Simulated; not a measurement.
# HfO2 (Fm-3m) under uniaxial strain along [110]

Wanted: the shifts of the zone-centre modes of HfO2 (Fm-3m) with strain.

Method: DFT LDA, scalar-relativistic, plane waves, PAW; PAW set soft_1.

Report form: the programs' logs are mostly left out.

### 1. The structure

The structure is cubic, space group Fm-3m (No. 225). Conventional cell: a = 5.115 Å, b = 5.115 Å, c = 5.115 Å, α = 90.00°, β = 90.00°, γ = 90.00°. Nearest to O lie 4 Hf at 2.21 Å. Nearest to Hf lie 8 O at 2.21 Å. Farther neighbours and most contacts between anions are not listed.

Coordinates:

```cif
data_structure
_symmetry_space_group_name_H-M 'P 1'
_symmetry_Int_Tables_number 1
_cell_length_a 3.6169
_cell_length_b 3.6169
_cell_length_c 3.6169
_cell_angle_alpha 60.000
_cell_angle_beta 60.000
_cell_angle_gamma 60.000
_cell_volume 33.46
loop_
_atom_site_label
_atom_site_type_symbol
_atom_site_fract_x
_atom_site_fract_y
_atom_site_fract_z
_atom_site_occupancy
O1 O 0.25000 0.25000 0.25000 1
O2 O 0.75000 0.75000 0.75000 1
Hf3 Hf 0.00000 0.00000 0.00000 1
```

### 2. A rough relaxation first

A rough relaxation comes first, because large forces or stress need no tight tolerances yet.

Input file input.yaml:

```yaml
crystal:
  lattice:
    - [0.0, 2.5575, 2.5575]
    - [2.5575, 0.0, 2.5575]
    - [2.5575, 2.5575, 0.0]
  atoms:
    - { symbol: O, position: [0.25, 0.25, 0.25] }
    - { symbol: O, position: [0.75, 0.75, 0.75] }
    - { symbol: Hf, position: [0.0, 0.0, 0.0] }
kpoints:
  mp_grid: { grid: [6, 6, 6] }
hamiltonian:
  xc: lda
  pseudopotentials: { kind: paw, paw: { folder: soft_1 }, xc_functional: pbe }
scf:
  occupations: { method: gaussian, width: 0.1 }
output:
  forces: true
  stress: true
  eigenvalues: true
relax:
  adjacent_minimum: "off"
  f_tol: 0.05
  max_steps: 80
  cell: { stress_tol: 0.5 }
```

Launch:

```sh
$ dft run input.yaml --threads 8 --pin off --max-ram 20480MiB --backend cpu --events-out ev --progress --plain --runs-dir out
```

It took 2.2 s on 8 threads of Arm Neoverse N1, shared host; peak memory 0.32 GiB.

Relaxation path:

| step | energy less that of the first step (eV) | largest force component (eV/Å) | pressure (GPa) | volume (Å³) |
| --- | --- | --- | --- | --- |
| 1 | 0.0000 | 0.0000 | -16.46 | 33.46 |
| 2 | -0.1203 | 0.0000 | 5.06 | 30.80 |
| 3 | -0.1255 | 0.0000 | -0.50 | 31.38 |
| 4 | -0.1258 | 0.0000 | -0.01 | 31.33 |
| 5* | -0.1185 | 0.0000 | -0.43 | 31.33 |

Relaxation steps marked * repeat the geometry before them on a plane-wave basis chosen anew for their cell, so energy and pressure can jump there.

The run keeps the 48 symmetry operations that it works with, so distortions that break them were not tested.

| conventional cell, symmetrised | before | after | change |
| --- | --- | --- | --- |
| a (Å) | 5.115 | 5.004 | -2.2 % |
| b (Å) | 5.115 | 5.004 | -2.2 % |
| c (Å) | 5.115 | 5.004 | -2.2 % |
| volume (Å³/atom) | 11.15 | 10.44 | -6.4 % |

Final coordinates:

```cif
data_structure
_symmetry_space_group_name_H-M 'P 1'
_symmetry_Int_Tables_number 1
_cell_length_a 3.5386
_cell_length_b 3.5386
_cell_length_c 3.5386
_cell_angle_alpha 60.000
_cell_angle_beta 60.000
_cell_angle_gamma 60.000
_cell_volume 31.33
loop_
_atom_site_label
_atom_site_type_symbol
_atom_site_fract_x
_atom_site_fract_y
_atom_site_fract_z
_atom_site_occupancy
O1 O 0.25000 0.25000 0.25000 1
O2 O 0.75000 0.75000 0.75000 1
Hf3 Hf 0.00000 0.00000 0.00000 1
```

A gap read on the k-mesh alone can miss the band edges.

This step gave:

* pressure: -0.4324 GPa
* gap on the k-mesh: 3.658 eV
* volume per atom: 10.44 Å³

In this step the volume went from 11.15 to 10.44 Å³/atom.

### 3. Relaxation

The cell and atoms are relaxed, since residual forces and stress would shift the frequencies.

input.yaml, the sections that differ from step 2:

```yaml
crystal:
  lattice:
    - [0.0, 2.5021624955, 2.5021624955]
    - [2.5021624955, 0.0, 2.5021624955]
    - [2.5021624955, 2.5021624955, 0.0]
  atoms:
    - { symbol: O, position: [0.25, 0.25, 0.25] }
    - { symbol: O, position: [0.75, 0.75, 0.75] }
    - { symbol: Hf, position: [0.0, 0.0, 0.0] }
kpoints:
  mp_grid: { grid: [8, 8, 8] }
scf:
  occupations: { method: gaussian, width: 0.02 }
relax:
  adjacent_minimum: "off"
  f_tol: 0.005
  max_steps: 80
  cell: { stress_tol: 0.05 }
# hamiltonian, output: as in step 2
```

Wall time 2.2 s (8 threads); peak memory 0.34 GiB; 10 s of CPU time.

Little changed from the start: no atom moved by 0.005 Å and no cell edge by 0.1 %.

Numbers from this step:

```yaml
pressure: -0.01258 GPa
gap_on_the_k_mesh: 3.661 eV
volume_per_atom: 10.43 Å³
```

In this step the volume went from 10.44 to 10.43 Å³/atom.

### 4. Tight relaxation

Phonons need small forces and stress, so the relaxation is finished with tight tolerances on 8×8×8 k points.

input.yaml, the sections that differ from step 3:

```yaml
crystal:
  lattice:
    - [0.0, 2.5009076333, 2.5009076333]
    - [2.5009076333, 0.0, 2.5009076333]
    - [2.5009076333, 2.5009076333, 0.0]
  atoms:
    - { symbol: O, position: [0.25, 0.25, 0.25] }
    - { symbol: O, position: [0.75, 0.75, 0.75] }
    - { symbol: Hf, position: [0.0, 0.0, 0.0] }
scf:
  occupations: { method: fixed }
relax:
  adjacent_minimum: "off"
  f_tol: 0.001
  max_steps: 60
  cell: { stress_tol: 0.01 }
# kpoints, hamiltonian, output: as in step 3
```

Run time: 1.7 s. Hardware: 8 threads; peak memory 0.33 GiB; 7.7 s of CPU time.

Little changed from the start: no atom moved by 0.005 Å and no cell edge by 0.1 %.

Numbers from this step:

```
pressure : 0.001431 GPa
```

The forces vanish by symmetry and the pressure is 0.001 GPa, within the tolerances set. The cell now holds 10.43 Å³/atom.

### 5. Modes at rest

The modes at rest are the reference of the series, and the response to a field gives the dielectric tensor and the Born charges.

input.yaml, the sections that differ from step 4:

```yaml
crystal:
  lattice:
    - [0.0, 2.5008662492, 2.5008662492]
    - [2.5008662492, 0.0, 2.5008662492]
    - [2.5008662492, 2.5008662492, 0.0]
  atoms:
    - { symbol: O, position: [0.25, 0.25, 0.25] }
    - { symbol: O, position: [0.75, 0.75, 0.75] }
    - { symbol: Hf, position: [0.0, 0.0, 0.0] }
output:
  eigenvalues: true
phonons:
  method: dfpt
  dielectric: true
  rigid_motions: translations
# kpoints, hamiltonian, scf: as in step 4
# relax: removed
```

Run time: 11 s. Hardware: 8 threads; peak memory 0.58 GiB.

This step gave:

```
sum-rule residual before enforcement                    : 1.11e-4 eV/Å²
miss of the charge sum rule                             : 2.39e-5 e
point group                                             : m-3m
highest optical mode at the zone centre (no LO-TO term) : 596.5 cm⁻¹
lowest optical zone-centre mode                         : 248.3 cm⁻¹
mean high-frequency dielectric constant                 : 5.395
largest Born charge (third of the trace)                : 5.590 e
mean static dielectric constant                         : 34.76
top of the zone-centre spectrum with the field          : 630.4 cm⁻¹
```

Without the LO-TO term. Patterns of degenerate modes are one choice out of their space. The modes at Γ (shares of kinetic energy by element, %):

| mode | frequency (cm⁻¹) | symmetry | O % | Hf % |
| --- | --- | --- | --- | --- |
| 1 | 0.0 | acoustic | 15 | 85 |
| 2 | 0.0 | acoustic | 15 | 85 |
| 3 | 0.0 | acoustic | 15 | 85 |
| 4 | 248.3 | T1u | 85 | 15 |
| 5 | 248.3 | T1u | 85 | 15 |
| 6 | 248.3 | T1u | 85 | 15 |
| 7 | 596.5 | T2g | 100 | 0 |
| 8 | 596.5 | T2g | 100 | 0 |
| 9 | 596.5 | T2g | 100 | 0 |

Displacements in mode 6 (248.3 cm⁻¹), the largest set to 1:
```
O1   1.00  0.31  0.02
O2   1.00  0.31  0.02
Hf3 -0.18 -0.06  0.00
```

Displacements in mode 7 (596.5 cm⁻¹), the largest set to 1:
```
O1   1.00  0.00  0.00
O2  -1.00  0.00  0.00
Hf3  0.00  0.00  0.00
```

Optical modes at the zone centre, without and with the macroscopic field of the longitudinal modes; each column is sorted by frequency, so a row need not hold one and the same mode. Modes with and without the field, by row:

| rank among optical modes | no field (cm⁻¹) | q along (1, 0, 0) (cm⁻¹) |
| --- | --- | --- |
| 1 | 248.3 | 248.3 |
| 2 | 248.3 | 248.3 |
| 3 | 248.3 | 596.5 |
| 4 | 596.5 | 596.5 |
| 5 | 596.5 | 596.5 |
| 6 | 596.5 | 630.4 |

Born charge (rows field, columns displacement) (e), principal values of the symmetric part by kind of site:

| atom | atoms with these values | low | middle | high | mean |
| --- | --- | --- | --- | --- | --- |
| O1 | 2 | -2.79 | -2.79 | -2.79 | -2.79 |
| Hf3 | 1 | 5.59 | 5.59 | 5.59 | 5.59 |

In full for Hf3:

```
5.59 0.00 0.00
0.00 5.59 0.00
0.00 0.00 5.59
```

High-frequency dielectric tensor:

```
5.40 0.00 0.00
0.00 5.40 0.00
0.00 0.00 5.40
```

Static dielectric tensor (ions relaxed, fixed cell):

```
34.76  0.00  0.00
 0.00 34.76  0.00
 0.00  0.00 34.76
```

Transverse modes. Lines of the infrared spectrum (strongest = 100):

| position (cm⁻¹) | label | relative intensity |
| --- | --- | --- |
| 248 | T1u | 100 |
| 596 | T2g | 0.0 |

Before it was imposed, the acoustic sum rule was missed by 1.1e-4 eV/Å² and the charge sum rule by 2.4e-5 e. Small misses are needed for a sound result but don't prove that mesh and cutoff are converged. The lowest optical mode is real, 248 cm⁻¹.

### 6. Relaxation of a member: uniaxial strain of +4 % along [110]

The cell takes a uniaxial strain of +4 % along [110]. The strained length and the angles are held, while the rest of the cell and the atoms relax.

input.yaml, the sections that differ from step 5:

```yaml
crystal:
  lattice:
    - [0.0729640688, 2.5279368303, 2.4964356547]
    - [2.5279368303, 0.0729640688, 2.4964356547]
    - [2.6009008992, 2.6009008992, 0.0]
  atoms:
    - { symbol: O, position: [0.2462396527, 0.2462396527, 0.2537603473] }
    - { symbol: O, position: [0.7537603473, 0.7537603473, 0.7462396527] }
    - { symbol: Hf, position: [0.0, 0.0, 0.0] }
  conventional_axes: [[0, 0, 1], [1, -1, 0], [1, 1, -1]]
output:
  forces: true
  stress: true
  eigenvalues: true
relax:
  adjacent_minimum: "off"
  f_tol: 0.001
  max_steps: 60
  cell: { stress_tol: 0.01, fix: [a, angles] }
# kpoints, hamiltonian, scf: as in step 5
# phonons: removed
```

Elapsed: 8.1 s, on 8 threads; peak memory 0.41 GiB; 51 s of CPU time.

The steps of the relaxation:

| step | energy less that of the first step (eV) | largest force component (eV/Å) | pressure (GPa) | volume (Å³) |
| --- | --- | --- | --- | --- |
| 1 | 0.0000 | 0.0548 | -4.81 | 31.88 |
| 2 | -0.0024 | 0.0543 | -3.11 | 31.67 |
| 3 | -0.0026 | 0.0065 | -3.11 | 31.68 |
| 4 | -0.0026 | 0.0014 | -3.22 | 31.69 |
| 5 | -0.0026 | 0.0000 | -3.19 | 31.69 |
| 6* | -0.0017 | 0.0000 | -3.24 | 31.69 |
| 7 | -0.0017 | 0.0001 | -3.18 | 31.68 |
| 8* | -0.0017 | 0.0001 | -3.18 | 31.68 |

Relaxation steps marked * repeat the geometry before them on a plane-wave basis chosen anew for their cell, so energy and pressure can jump there.

Forces are held to the 8 operations that the run works with; a distortion that breaks them can't arise in this run.

| conventional cell, symmetrised | before | after | change |
| --- | --- | --- | --- |
| a (Å) | 3.472 | 3.452 | -0.6 % |
| b (Å) | 3.678 | 3.678 | +0.0 % |
| c (Å) | 4.993 | 4.991 | -0.0 % |
| volume (Å³/atom) | 10.63 | 10.56 | -0.6 % |

Final coordinates:

```xyz
3
Lattice="0.0801 2.5208 2.4953 2.5208 0.0801 2.4953 2.6009 2.6009 0.0000" Properties=species:S:1:pos:R:3 pbc="T T T"
O     1.3005    1.3005    1.2235
O     3.9014    3.9014    3.7672
Hf    0.0000    0.0000    0.0000
```

This step gave:

```
pressure          : -3.181 GPa
gap on the k-mesh : 3.561 eV
volume per atom   : 10.56 Å³
```

The largest force component left is 0.12 meV/Å.

### 7. Zone-centre modes of the member: uniaxial strain of +4 % along [110]

The zone-centre modes follow for uniaxial strain of +4 % along [110].

input.yaml, the sections that differ from step 6:

```yaml
crystal:
  lattice:
    - [0.0800553918, 2.5208455073, 2.4953282249]
    - [2.5208455073, 0.0800553918, 2.4953282249]
    - [2.6009008992, 2.6009008992, 1.0e-10]
  atoms:
    - { symbol: O, position: [0.2451500324, 0.2451500324, 0.2548499676] }
    - { symbol: O, position: [0.7548499676, 0.7548499676, 0.7451500324] }
    - { symbol: Hf, position: [0.0, 0.0, 0.0] }
output:
  eigenvalues: true
phonons:
  method: dfpt
# kpoints, hamiltonian, scf: as in step 6
# relax: removed
```

Wall time 15 s (8 threads); peak memory 0.65 GiB; 100 s of CPU time.

This step gave:

- sum-rule residual before enforcement: 2.94e-4 eV/Å²
- point group: mmm
- highest optical mode at the zone centre (no LO-TO term): 601.1 cm⁻¹
- lowest optical zone-centre mode: 189.9 cm⁻¹

Without the LO-TO term. Patterns of degenerate modes are one choice out of their space. The modes at Γ (shares of kinetic energy by element, %):

| mode | frequency (cm⁻¹) | symmetry | O % | Hf % |
| --- | --- | --- | --- | --- |
| 1 | 0.0 | acoustic | 15 | 85 |
| 2 | 0.0 | acoustic | 15 | 85 |
| 3 | 0.0 | acoustic | 15 | 85 |
| 4 | 189.9 | B2u | 85 | 15 |
| 5 | 242.3 | B1u | 85 | 15 |
| 6 | 269.6 | B3u | 85 | 15 |
| 7 | 568.5 | B3g | 100 | 0 |
| 8 | 586.8 | B2g | 100 | 0 |
| 9 | 601.1 | Ag | 100 | 0 |

Displacements in mode 4 (189.9 cm⁻¹), the largest set to 1:
```
O1   1.00  1.00  0.00
O2   1.00  1.00  0.00
Hf3 -0.18 -0.18  0.00
```

Displacements in mode 9 (601.1 cm⁻¹), the largest set to 1:
```
O1   0.00  0.00  1.00
O2   0.00  0.00 -1.00
Hf3  0.00  0.00  0.00
```

Without the LO-TO term the lowest optical mode is real, 190 cm⁻¹, and the highest lies at 601.1 cm⁻¹.

### 8. Relaxation of a member: uniaxial strain of -4 % along [110]

The cell takes a uniaxial strain of -4 % along [110]. The strained length and the angles are held, while the rest of the cell and the atoms relax.

input.yaml, the sections that differ from step 7:

```yaml
crystal:
  lattice:
    - [-0.0744404, 2.4752719992, 2.5073822099]
    - [2.4752719992, -0.0744404, 2.5073822099]
    - [2.4008315992, 2.4008315992, 0.0]
  atoms:
    - { symbol: O, position: [0.254280269, 0.254280269, 0.245719731] }
    - { symbol: O, position: [0.745719731, 0.745719731, 0.754280269] }
    - { symbol: Hf, position: [0.0, 0.0, 0.0] }
  conventional_axes: [[0, 0, 1], [1, -1, 0], [1, 1, -1]]
output:
  forces: true
  stress: true
  eigenvalues: true
relax:
  adjacent_minimum: "off"
  f_tol: 0.001
  max_steps: 60
  cell: { stress_tol: 0.01, fix: [a, angles] }
# kpoints, hamiltonian, scf: as in step 7
# phonons: removed
```

Wall time 6.9 s (8 threads); peak memory 0.41 GiB.

The steps of the relaxation:

| step | energy less that of the first step (eV) | largest force component (eV/Å) | pressure (GPa) | volume (Å³) |
| --- | --- | --- | --- | --- |
| 1 | 0.0000 | 0.1196 | 5.84 | 30.70 |
| 2 | -0.0011 | 0.0531 | 3.49 | 30.92 |
| 3 | -0.0013 | 0.0038 | 3.38 | 30.93 |
| 4 | -0.0014 | 0.0007 | 3.53 | 30.92 |
| 5* | -0.0027 | 0.0004 | 3.60 | 30.92 |
| 6 | -0.0026 | 0.0001 | 3.52 | 30.93 |
| 7* | -0.0027 | 0.0000 | 3.52 | 30.93 |

Relaxation steps marked * repeat the geometry before them on a plane-wave basis chosen anew for their cell, so energy and pressure can jump there.

The run keeps the 8 symmetry operations that it works with, so distortions that break them were not tested.

| conventional cell, symmetrised | before | after | change |
| --- | --- | --- | --- |
| a (Å) | 3.395 | 3.395 | -0.0 % |
| b (Å) | 3.606 | 3.629 | +0.6 % |
| c (Å) | 5.015 | 5.020 | +0.1 % |
| volume (Å³/atom) | 10.23 | 10.31 | +0.8 % |

The relaxed structure:

```xyz
3
Lattice="-0.0826 2.4835 2.5101 2.4835 -0.0826 2.5101 2.4008 2.4008 0.0000" Properties=species:S:1:pos:R:3 pbc="T T T"
O     1.2004    1.2004    1.2840
O     3.6012    3.6012    3.7362
Hf    0.0000    0.0000    0.0000
```

Numbers from this step:

```yaml
pressure: 3.515 GPa
gap_on_the_k_mesh: 3.657 eV
volume_per_atom: 10.31 Å³
```

The largest force component left is 0.0078 meV/Å.

(Continued in part 2 of 2.)

[Logs are printed without paths, hosts, clocks, repeated set-up lines and the standing remarks that a program may print on its own settings, such as how far it seeks lower states.]

[Hosts, paths, dates, database ids (printed as entryN), source tags and the programs' standing remarks are cut or masked in the printed files.]
